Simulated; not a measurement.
**Angle-resolved view of bilayer T-NiO2**

How far below the vacuum do the levels of bilayer T-NiO2 lie, and where along the normal do they sit?

Method: DFT, LDA+U, plane-wave PAW, default files, scalar-relativistic.

**1. The starting structure**

The structure is trigonal, space group P-3m1 (No. 164). Conventional cell: a = 2.799 Å, b = 2.799 Å, c = 4.618 Å, α = 90.00°, β = 90.00°, γ = 120.00°. Nearest to Ni lie 6 O at 1.88 Å. O has 3 Ni at 1.88 Å nearest. Farther neighbours and most contacts between anions are not listed.

**2. The crystal that the slab is cut from**

The crystal itself, as given and without relaxation, is the reference for what the surface changes.

File input.yaml:

```yaml
crystal:
  lattice:
    - [2.798781865, 0.0, 0.0]
    - [-1.3993909325, 2.4238161948, 0.0]
    - [0.0, 0.0, 4.618273]
  atoms:
    - { symbol: Ni, position: [0.0, 0.0, 0.5], spin: 1.0 }
    - { symbol: O, position: [0.3333333333, 0.6666666667, 0.293961] }
    - { symbol: O, position: [0.6666666667, 0.3333333333, 0.706039] }
magnetization:
  spin_polarized: true
kpoints:
  mp_grid: { grid: [12, 12, 6] }
scf:
  occupations: { method: fermi_dirac, width: 0.02 }
  n_extra_bands: 12
hamiltonian:
  xc: lda
  pseudopotentials: { kind: paw }
  hubbard: [{ species: Ni, l: d, u_eff: 6.2 }]
output:
  forces: true
  stress: true
  efg: { contact_densities: true }
  dos:
    projected: true
    de: 0.05
    e_range: [-30, 12]
    nscf_kmesh: { grid: [18, 18, 10] }
```

Command:

```console
> dft run input.yaml --threads 4 --pin off --max-ram 12288MiB --backend cpu --events-out ev --progress --plain --runs-dir out
```

Numbers of over 12 decimals in the logs are rounded to 6 here.

Log:

```text
Ni: projections on atomic orbitals take those of the free atom [Ne] 3s2 3p6 3d8 4s2, of charge +0.00 (hamiltonian.pseudopotentials.projection_atoms); the dataset's partial waves leave at most 1.6e-6 of an orbital's norm unspanned inside its sphere
O: projections on atomic orbitals take those of the free atom [He] 2s2 2p4, of charge +0.00 (hamiltonian.pseudopotentials.projection_atoms); the dataset's partial waves leave at most 1.9e-8 of an orbital's norm unspanned inside its sphere
scf.n_extra_bands = 12 over 15 filled bands (N_el = 30.0): the run solves 27 bands
Engine: dft, aarch64-unknown-linux-gnu
Pseudopotentials: kind: paw
Pseudopotential: Ni, paw, valence charge 18, recommended cutoff 420 eV (normal), Ni.paw
Pseudopotential: O, paw, valence charge 6, recommended cutoff 420 eV (normal), O.paw
Functional definition: SPW92
  exchange = slater_x
  correlation = pw_c
Crystal: 3 atoms, lattice volume = 31.329 Å³
Basis set: ecut = 420 eV, 603 PW (Γ)
Bands: 27, of which v1, the nominal top of the filled ones, is band 15 counted from 1 (14 counted from 0)
Symmetry: 12 space group operations
Space group: P-3m1 (ITA 164), of the structure as read, at distance tolerance 3.2e-5 Å
Magnetic group: BNS 164.85 (UNI 1315), of the structure as read, at distance tolerance 3.2e-5 Å
k-points: 100 of 864
Non-local potential: Ni, projectors of the file, l = 0: 3, l = 1: 2, l = 2: 3, l = 3: 1
Non-local potential: O, projectors of the file, l = 0: 2, l = 1: 2, l = 2: 1
PAW form: soft (Blöchl's): semilocal exchange-correlation on the pseudo side does not see the compensation charge
PAW frozen core: Ni, regenerated for the run's functional, and the local potential with it (the file was generated under x = pbe(κ = 0.804, μ = 0.219515), c = pbe(β = 0.066725))
PAW frozen core: O, regenerated for the run's functional, and the local potential with it (the file was generated under x = pbe(κ = 0.804, μ = 0.219515), c = pbe(β = 0.066725))
PAW one-centre angular grid: Ni, 590 points (default); XC on 64 Gauss nodes
PAW one-centre angular grid: O, 110 points (default); XC on 64 Gauss nodes
Initial density: superposition of atomic densities (chi_scale 0.1, normalization cell, long waves kept (reshape's long-wave potential 0.19 eV rms))
Starting moments: Σ|m| = 1 μB on 1 of 3 sites
Initial wavefunctions: pseudopotential atomic-orbital guess
Functional: x = slater, c = lda
SCF iter   1: F=—  HF=-6882.981374 eV  |F-HF|=—  |Δ(HF+E_count)|=         —  Δρ=2.68e-1 (↑1.44e-1 ↓2.68e-1)  dr2=4.50e1  dr2_m=1.36e0  M=0.123 μB ∫|m|=0.189 μB  β_m=0.30  ethr=3.10e-3  ⟨swp⟩=5.4  Hψ=23473  notcnv=0  defer=189
preconditioner: auto → none  [metal: Δε(μ)=0.010 eV  Ē_g=23.612 eV  σ=0.020 eV  W_gap=0.13  n_scr=8 (ndim 8)  ℏωp=31.1 eV  f_vac=0.147  D(μ)=1.64/eV (n_scr^D=22)  sad-step TF]
SCF iter   2: F=—  HF=-6877.419600 eV  |F-HF|=—  |Δ(HF+E_count)|=    5.56e0  Δρ=9.11e-2 (↑9.11e-2 ↓5.84e-2)  dr2=1.69e0  dr2_m=4.52e-1  M=0.000 μB ∫|m|=0.501 μB  β_m=0.30  ethr=3.10e-3  ⟨swp⟩=3.4  Hψ=13773  notcnv=0  defer=729
SCF iter   3: F=—  HF=-6877.197547 eV  |F-HF|=—  |Δ(HF+E_count)|=   2.22e-1  Δρ=5.11e-2 (↑5.11e-2 ↓3.91e-2)  dr2=3.94e-1  dr2_m=2.40e-1  M=0.000 μB ∫|m|=0.478 μB  β_m=0.30  ethr=3.10e-3  ⟨swp⟩=2.8  Hψ=10568  notcnv=0  defer=848
SCF iter   4: F=—  HF=-6877.331773 eV  |F-HF|=—  |Δ(HF+E_count)|=   1.34e-1  Δρ=2.55e-2 (↑2.55e-2 ↓2.26e-2)  dr2=3.44e-2  dr2_m=1.26e-1  M=0.000 μB ∫|m|=0.464 μB  β_m=0.30  ethr=1.31e-3  ⟨swp⟩=3.0  Hψ=11144  notcnv=0  defer=901
SCF iter   5: F=—  HF=-6877.530045 eV  |F-HF|=—  |Δ(HF+E_count)|=   1.98e-1  Δρ=2.83e-2 (↑2.83e-2 ↓1.11e-2)  dr2=1.75e-1  dr2_m=7.05e-2  M=0.000 μB ∫|m|=0.447 μB  β_m=0.30  ethr=1.15e-4  ⟨swp⟩=2.0  Hψ=8304  notcnv=0  defer=929
SCF iter   6: F=—  HF=-6877.621517 eV  |F-HF|=—  |Δ(HF+E_count)|=   9.15e-2  Δρ=1.64e-2 (↑8.40e-3 ↓1.64e-2)  dr2=3.16e-2  dr2_m=3.85e-2  M=0.000 μB ∫|m|=0.433 μB  β_m=0.30  ethr=1.15e-4  ⟨swp⟩=3.1  Hψ=9690  notcnv=0  defer=914
Mixer restart at iter 6: flushing history
spin-set hold released at iteration 6 (site moments contracting): the magnetisation degrees of freedom join the quasi-Newton model from the next iteration; the mixer history was flushed
SCF iter   7: F=—  HF=-6877.676371 eV  |F-HF|=—  |Δ(HF+E_count)|=   5.49e-2  Δρ=2.24e-2 (↑2.24e-2 ↓8.68e-3)  dr2=1.91e-1  dr2_m=2.42e-2  M=0.000 μB ∫|m|=0.417 μB  β_m=0.33  ethr=1.05e-4  ⟨swp⟩=2.8  Hψ=9845  notcnv=0  defer=913
SCF iter   8: F=—  HF=-6877.705189 eV  |F-HF|=—  |Δ(HF+E_count)|=   2.88e-2  Δρ=2.03e-2 (↑8.77e-3 ↓2.03e-2)  dr2=1.82e-1  dr2_m=1.42e-2  M=0.000 μB ∫|m|=0.406 μB  β_m=0.09  ethr=1.05e-4  ⟨swp⟩=3.0  Hψ=10183  notcnv=0  defer=913
SCF iter   9: F=—  HF=-6877.698689 eV  |F-HF|=—  |Δ(HF+E_count)|=   6.50e-3  Δρ=6.00e-3 (↑4.91e-3 ↓6.00e-3)  dr2=5.15e-4  dr2_m=8.12e-3  M=0.000 μB ∫|m|=0.392 μB  β_m=0.49  ethr=1.05e-4  ⟨swp⟩=2.0  Hψ=8433  notcnv=0  defer=913
[...]
SCF iter  13: F=—  HF=-6877.717069 eV  |F-HF|=—  |Δ(HF+E_count)|=   2.61e-3  Δρ=4.85e-4 (↑3.77e-4 ↓4.85e-4)  dr2=6.85e-6  dr2_m=4.86e-5  M=0.000 μB ∫|m|=0.069 μB  β_m=0.64  ethr=3.66e-7  ⟨swp⟩=2.7  Hψ=9430  notcnv=0  defer=913
SCF iter  14: F=—  HF=-6877.717275 eV  |F-HF|=—  |Δ(HF+E_count)|=   2.07e-4  Δρ=1.67e-4 (↑1.43e-4 ↓1.67e-4)  dr2=3.87e-6  dr2_m=5.54e-6  M=0.000 μB ∫|m|=0.012 μB  β_m=0.82  ethr=2.28e-8  ⟨swp⟩=2.2  Hψ=9942  notcnv=0  defer=913
SCF iter  15: F=—  HF=-6877.717291 eV  |F-HF|=—  |Δ(HF+E_count)|=   1.60e-5  Δρ=6.38e-5 (↑6.38e-5 ↓5.86e-5)  dr2=1.25e-6  dr2_m=7.24e-7  M=0.000 μB ∫|m|=0.001 μB  β_m=0.91  ethr=1.29e-8  ⟨swp⟩=2.1  Hψ=6984  notcnv=0  defer=913
SCF iter  16: F=—  HF=-6877.717293 eV  |F-HF|=—  |Δ(HF+E_count)|=   1.61e-6  Δρ=2.88e-5 (↑2.65e-5 ↓2.88e-5)  dr2=4.44e-7  dr2_m=1.37e-7  M=0.000 μB ∫|m|=0.001 μB  β_m=0.91  ethr=4.18e-9  ⟨swp⟩=2.0  Hψ=6409  notcnv=0  defer=913
SCF iter  17: F=—  HF=-6877.717293 eV  |F-HF|=—  |Δ(HF+E_count)|=   2.16e-7  Δρ=2.35e-5 (↑2.35e-5 ↓1.83e-5)  dr2=3.42e-7  dr2_m=1.14e-8  M=0.000 μB ∫|m|=0.000 μB  β_m=0.89  ethr=1.48e-9  ⟨swp⟩=2.0  Hψ=6399  notcnv=0  defer=913
iter 18 did not close the SCF: its close was put off for a magnetic moment that had not settled (scf_convergence_deferred on its scf_iter line)
SCF iter  18: F=-6877.717293 eV  HF=-6877.717293 eV  |F-HF|=2.03e-8  |Δ(HF+E_count)|=   1.70e-8  Δρ=4.99e-6 (↑4.99e-6 ↓4.96e-6)  dr2=2.42e-8  dr2_m=1.11e-10  M=0.000 μB ∫|m|=0.000 μB  β_m=0.92  ethr=3.33e-10  ⟨swp⟩=9.0  Hψ=25779  notcnv=0
iter 19 did not close the SCF: its close was put off for a magnetic moment that had not settled (scf_convergence_deferred on its scf_iter line)
SCF iter  19: F=-6877.717293 eV  HF=-6877.717293 eV  |F-HF|=2.76e-9  |Δ(HF+E_count)|=   1.77e-9  Δρ=2.05e-6 (↑2.05e-6 ↓1.38e-6)  dr2=3.10e-9  dr2_m=4.08e-11  M=0.000 μB ∫|m|=0.000 μB  β_m=0.77  ethr=8.08e-11  ⟨swp⟩=2.0  Hψ=13662  notcnv=0
SCF iter  20: F=-6877.717293 eV  HF=-6877.717293 eV  |F-HF|=2.82e-11  |Δ(HF+E_count)|=  1.68e-10  Δρ=3.11e-7 (↑9.95e-8 ↓3.11e-7)  dr2=3.03e-11  dr2_m=5.02e-12  M=0.000 μB ∫|m|=0.000 μB  ethr=1.03e-11  ⟨swp⟩=1.1  Hψ=10821  notcnv=0
SCF 1 converged in 20 iterations: F = -6877.717293 eV  dr2 = 3.03e-11
  greatest PAW one-centre occupation: 1.001 electrons in one spin orbital (limit 2), on the Ni atom at site 0 (counted from 0), in its partial waves of l = 1
WARN: the starting moments were not kept: the SCF closed with an absolute magnetisation of 2.5e-5 μB, where they sum to 1 μB in size (1 site). That is at most 0.1 of that sum. Measured as dr2_m measures the in/out step, that magnetisation stands 5.6e-10 eV from none, at or under the dr2_threshold of 1.0e-7 eV: it is no larger than a step whose dr2_m would equal this threshold. The system may hold no moment; this SCF  [...]
NSCF: frozen V_eff on 330 k-points
SCF converged after 20 iterations
Magnetization: 0.0000 μB (15.0000 up, 15.0000 down)
Absolute magnetization: 0.0000 μB (∫|ρ↑−ρ↓|, with the PAW one-centre terms)
Spin contamination: 0.0000 ħ² per cell (⟨S²⟩ above its minimum at these occupations)
Per-site moments (μB) at R_I (Å): [(1.1987309864241956e-5, 0.773533), (-5.57828187100423e-6, 0.773533), (-5.578281870985916e-6, 0.773533)]
Free energy (F): -6877.717293 eV
Harris-Foulkes:  -6877.717293 eV  (|F-HF|=2.82e-11)
Internal energy: -6877.717293 eV  (E = F + TS)
E sigma→0 (E₀):  -6877.717293 eV
Fermi energy:    7.020405 eV
--- Per-component energies (eV) ---
  E_band       = -524.149992
  E_kinetic    = 621.707982
  E_local      = -6066.888086  (includes V_loc(G=0)·N_el)
  E_nonlocal   = 730.805147
  E_hartree    = 2541.569570
  E_xc         = -227.573472
  E_vxc        = -293.308193  (∫ρ·V_xc dr)
  E_hubbard    = 3.168969  (on-site DFT+U / exact-exchange correction)
  E_vhub       = -19.160683  (the Hubbard potential's part of the band-sum identity)
  E_paw        = -1846.805526  (= ΣΔE_a)
  E_vpaw       = -580.449645  (= ΣTr[D̂ρ^β])
  E_aug_tail   = 0.004732  (compensation charges beyond the density's cutoff)
  E_ewald      = -2634.334574
  E_core_change = 0.627963  (= ΣΔE_core)
  E_smearing   = -0.000000  (= −TS)
  E_closure    = 0.000000  (closes the sum)
  Σ components = -6877.717293   (vs F -6877.717293, Δ=0.00e0)
--- Forces (eV/Å), atoms counted from 1 ---
  atom   1  Ni     0.00000000     0.00000000     0.00000000
  atom   2  O      0.00000000     0.00000000     0.67120731
  atom   3  O     -0.00000000     0.00000000    -0.67120731
  max |Σ_I F_I| component: 0.00e0 eV/Å
--- Stress (GPa, compression-positive) ---
      -11.548985       0.000000      -0.000000
        0.000000     -11.548985       0.000000
       -0.000000       0.000000      -8.067013
  P = ⅓ Tr σ = -10.3883 GPa (-103.883 kbar)
--- PAW observables at the nuclei: V_zz in 10²¹ V/m², potentials from the cell's mean, atoms counted from 1 ---
  atom   1  Ni V_zz =    -2.860754   η = 0.0000   by run symmetry: allowed
            electrostatic potential = -3564.149370 V   contact ρ = 129699.443336 e/Å³   contact ρ_s (e/Å³): all electrons +0.000006, valence +0.000043
  atom   2  O  V_zz =    -3.607101   η = 0.0000   by run symmetry: allowed
            electrostatic potential = -620.878015 V   contact ρ = 2128.987767 e/Å³   contact ρ_s (e/Å³): all electrons +0.000010, valence -0.000001
  atom   3  O  V_zz =    -3.607101   η = 0.0000   by run symmetry: allowed
            electrostatic potential = -620.878015 V   contact ρ = 2128.987767 e/Å³   contact ρ_s (e/Å³): all electrons +0.000010, valence -0.000001
--- Band table (eV; the first three rows and the last of 200) ---
  k-point 0 ↑: bands = [... 11 lower, 5.0509, 5.7934, 5.7934, 6.1201, 8.9651, 8.9651, 14.3785, 17.8043, ... 8 higher]
  k-point 1 ↑: bands = [... 11 lower, 5.0072, 5.7832, 5.7832, 5.9696, 8.9755, 8.9755, 14.7113, 17.7170, ... 8 higher]
  k-point 2 ↑: bands = [... 11 lower, 4.8709, 5.7188, 5.7649, 5.7649, 8.9972, 8.9972, 15.5511, 17.3409, ... 8 higher]
  k-point 99 ↓: bands = [... 11 lower, 3.0468, 3.8510, 4.7566, 4.7566, 8.4170, 8.4170, 20.1583, 21.4820, ... 8 higher]
Occupation matrices written to <dir>
```

Run time: 9.2 s. Hardware: 4 threads of Arm Neoverse V2, shared host; peak memory 0.55 GiB; 33 s of CPU time.

Reading the cycles: dr2 is the Hartree energy of the density residual (eV), the measure of convergence; HF is the Harris–Foulkes estimate of the energy, which meets the free energy F at convergence.

Numbers from this step:

| Quantity | Value |
| --- | --- |
| free energy | -6877.7173 eV |
| Fermi energy | 7.020 eV |
| symmetry operations | 12 |
| pressure | -10.39 GPa |
| gap on the k-mesh | 1.345 eV |
| zero of energy | valence-band maximum |
| share of occupied states in no projected shell | 0.005 of the occupied states in the window |

Maxima picked by a test of local sharpness, so broad peaks and shoulders can be missing; peaks within 0.45 eV of a curve's cut are left out. Valence peaks, by row:

```csv
photon energy (eV),binding energy (eV),height (% of the maximum within 13 eV),main shell,its share (%)
21.2,3.976,63.66,O 2p,75.35
21.2,2.376,57.21,O 2p,89.33
21.2,1.026,100,O 2p,95.5
40.8,16.68,16.42,O 2s,79.4
40.8,4.526,87.96,Ni 3d,54.86
40.8,3.976,89.96,Ni 3d,51.17
40.8,2.426,64.67,O 2p,70.74
40.8,1.076,100,O 2p,85.86
1487,16.68,95.94,O 2s,94.25
1487,4.576,100,Ni 3d,92.23
1487,3.926,96.9,Ni 3d,90.58
1487,2.576,46.19,Ni 3d,79.14
1487,1.576,48.59,Ni 3d,70.82
5950,16.68,337.6,O 2s,96.42
5950,4.576,100,Ni 3d,76.12
5950,3.926,96.12,Ni 3d,75.36
5950,2.476,60.95,Ni 3d,48.06
5950,1.626,57.69,Ni 3d,48.76
8048,16.73,431.6,O 2s,96.01
8048,4.576,100,Ni 3d,67.15
8048,3.926,94.62,Ni 3d,67.54
8048,2.476,68.54,Ni 3d,37.7
8048,1.626,61.11,Ni 3d,40.62
```

The spectra weight each projected shell by its atomic cross section (Dirac–Hartree–Slater) and angular factor, for unpolarised light with the analyser at 54.7° from the beam. Broadening, on top of any smearing of the DOS itself: a Gaussian of 0.45 eV and a Lorentzian of 0.05 eV plus 0.05 times the binding energy (full widths), Fermi edge at 77 K. Curves are cut 10 eV under the photon energy, above any shell that the free atom's threshold puts out of reach, or at the lower edge of the window: 11.2 eV at 21.2 eV, 20.3 eV at 40.8 eV, 20.3 eV at 1486.7 eV, 20.3 eV at 5950 eV and 20.3 eV at 8047.8 eV. Dipole terms alone, which is rough above 3 keV; no background, satellites or final-state effects.

How the area divides among the shells (%):

```csv
shell,21.2 eV,40.8 eV,1486.7 eV,5950 eV,8047.8 eV
Ni 4s,0.0,0.1,1.7,8.6,11.3
Ni 3d,15.3,35.1,57.1,24.0,17.7
O 2s,0.0,5.9,35.0,64.3,68.5
O 2p,84.7,58.9,5.9,2.8,2.2
```

Cross sections used, in Mb an electron:

```csv
shell,21.2 eV,40.8 eV,1486.7 eV,5950 eV,8047.8 eV
Ni 4s,0.034,0.053,3.6e-4,1.9e-5,9.4e-6
Ni 3d,0.56,1.1,6.8e-4,3.0e-6,8.4e-7
O 2s,-,0.40,9.4e-4,1.8e-5,7.3e-6
O 2p,2.7,1.6,6.3e-5,3.1e-7,9.4e-8
```

The starting moments died away, so the state found is non-magnetic.

[end of part 1 of 4]

[Logs are printed without paths, hosts, clocks, repeated set-up lines and the standing remarks that a program may print on its own settings, such as how far it seeks lower states.]

[Hosts, paths, dates, database ids (printed as entryN), source tags and the programs' standing remarks are cut or masked in the printed files.]

[Maps of the electrostatic potential energy from the program leave out the sawtooth potential of an applied field or a dipole correction, so their vacuum need not be flat; work functions include it.]
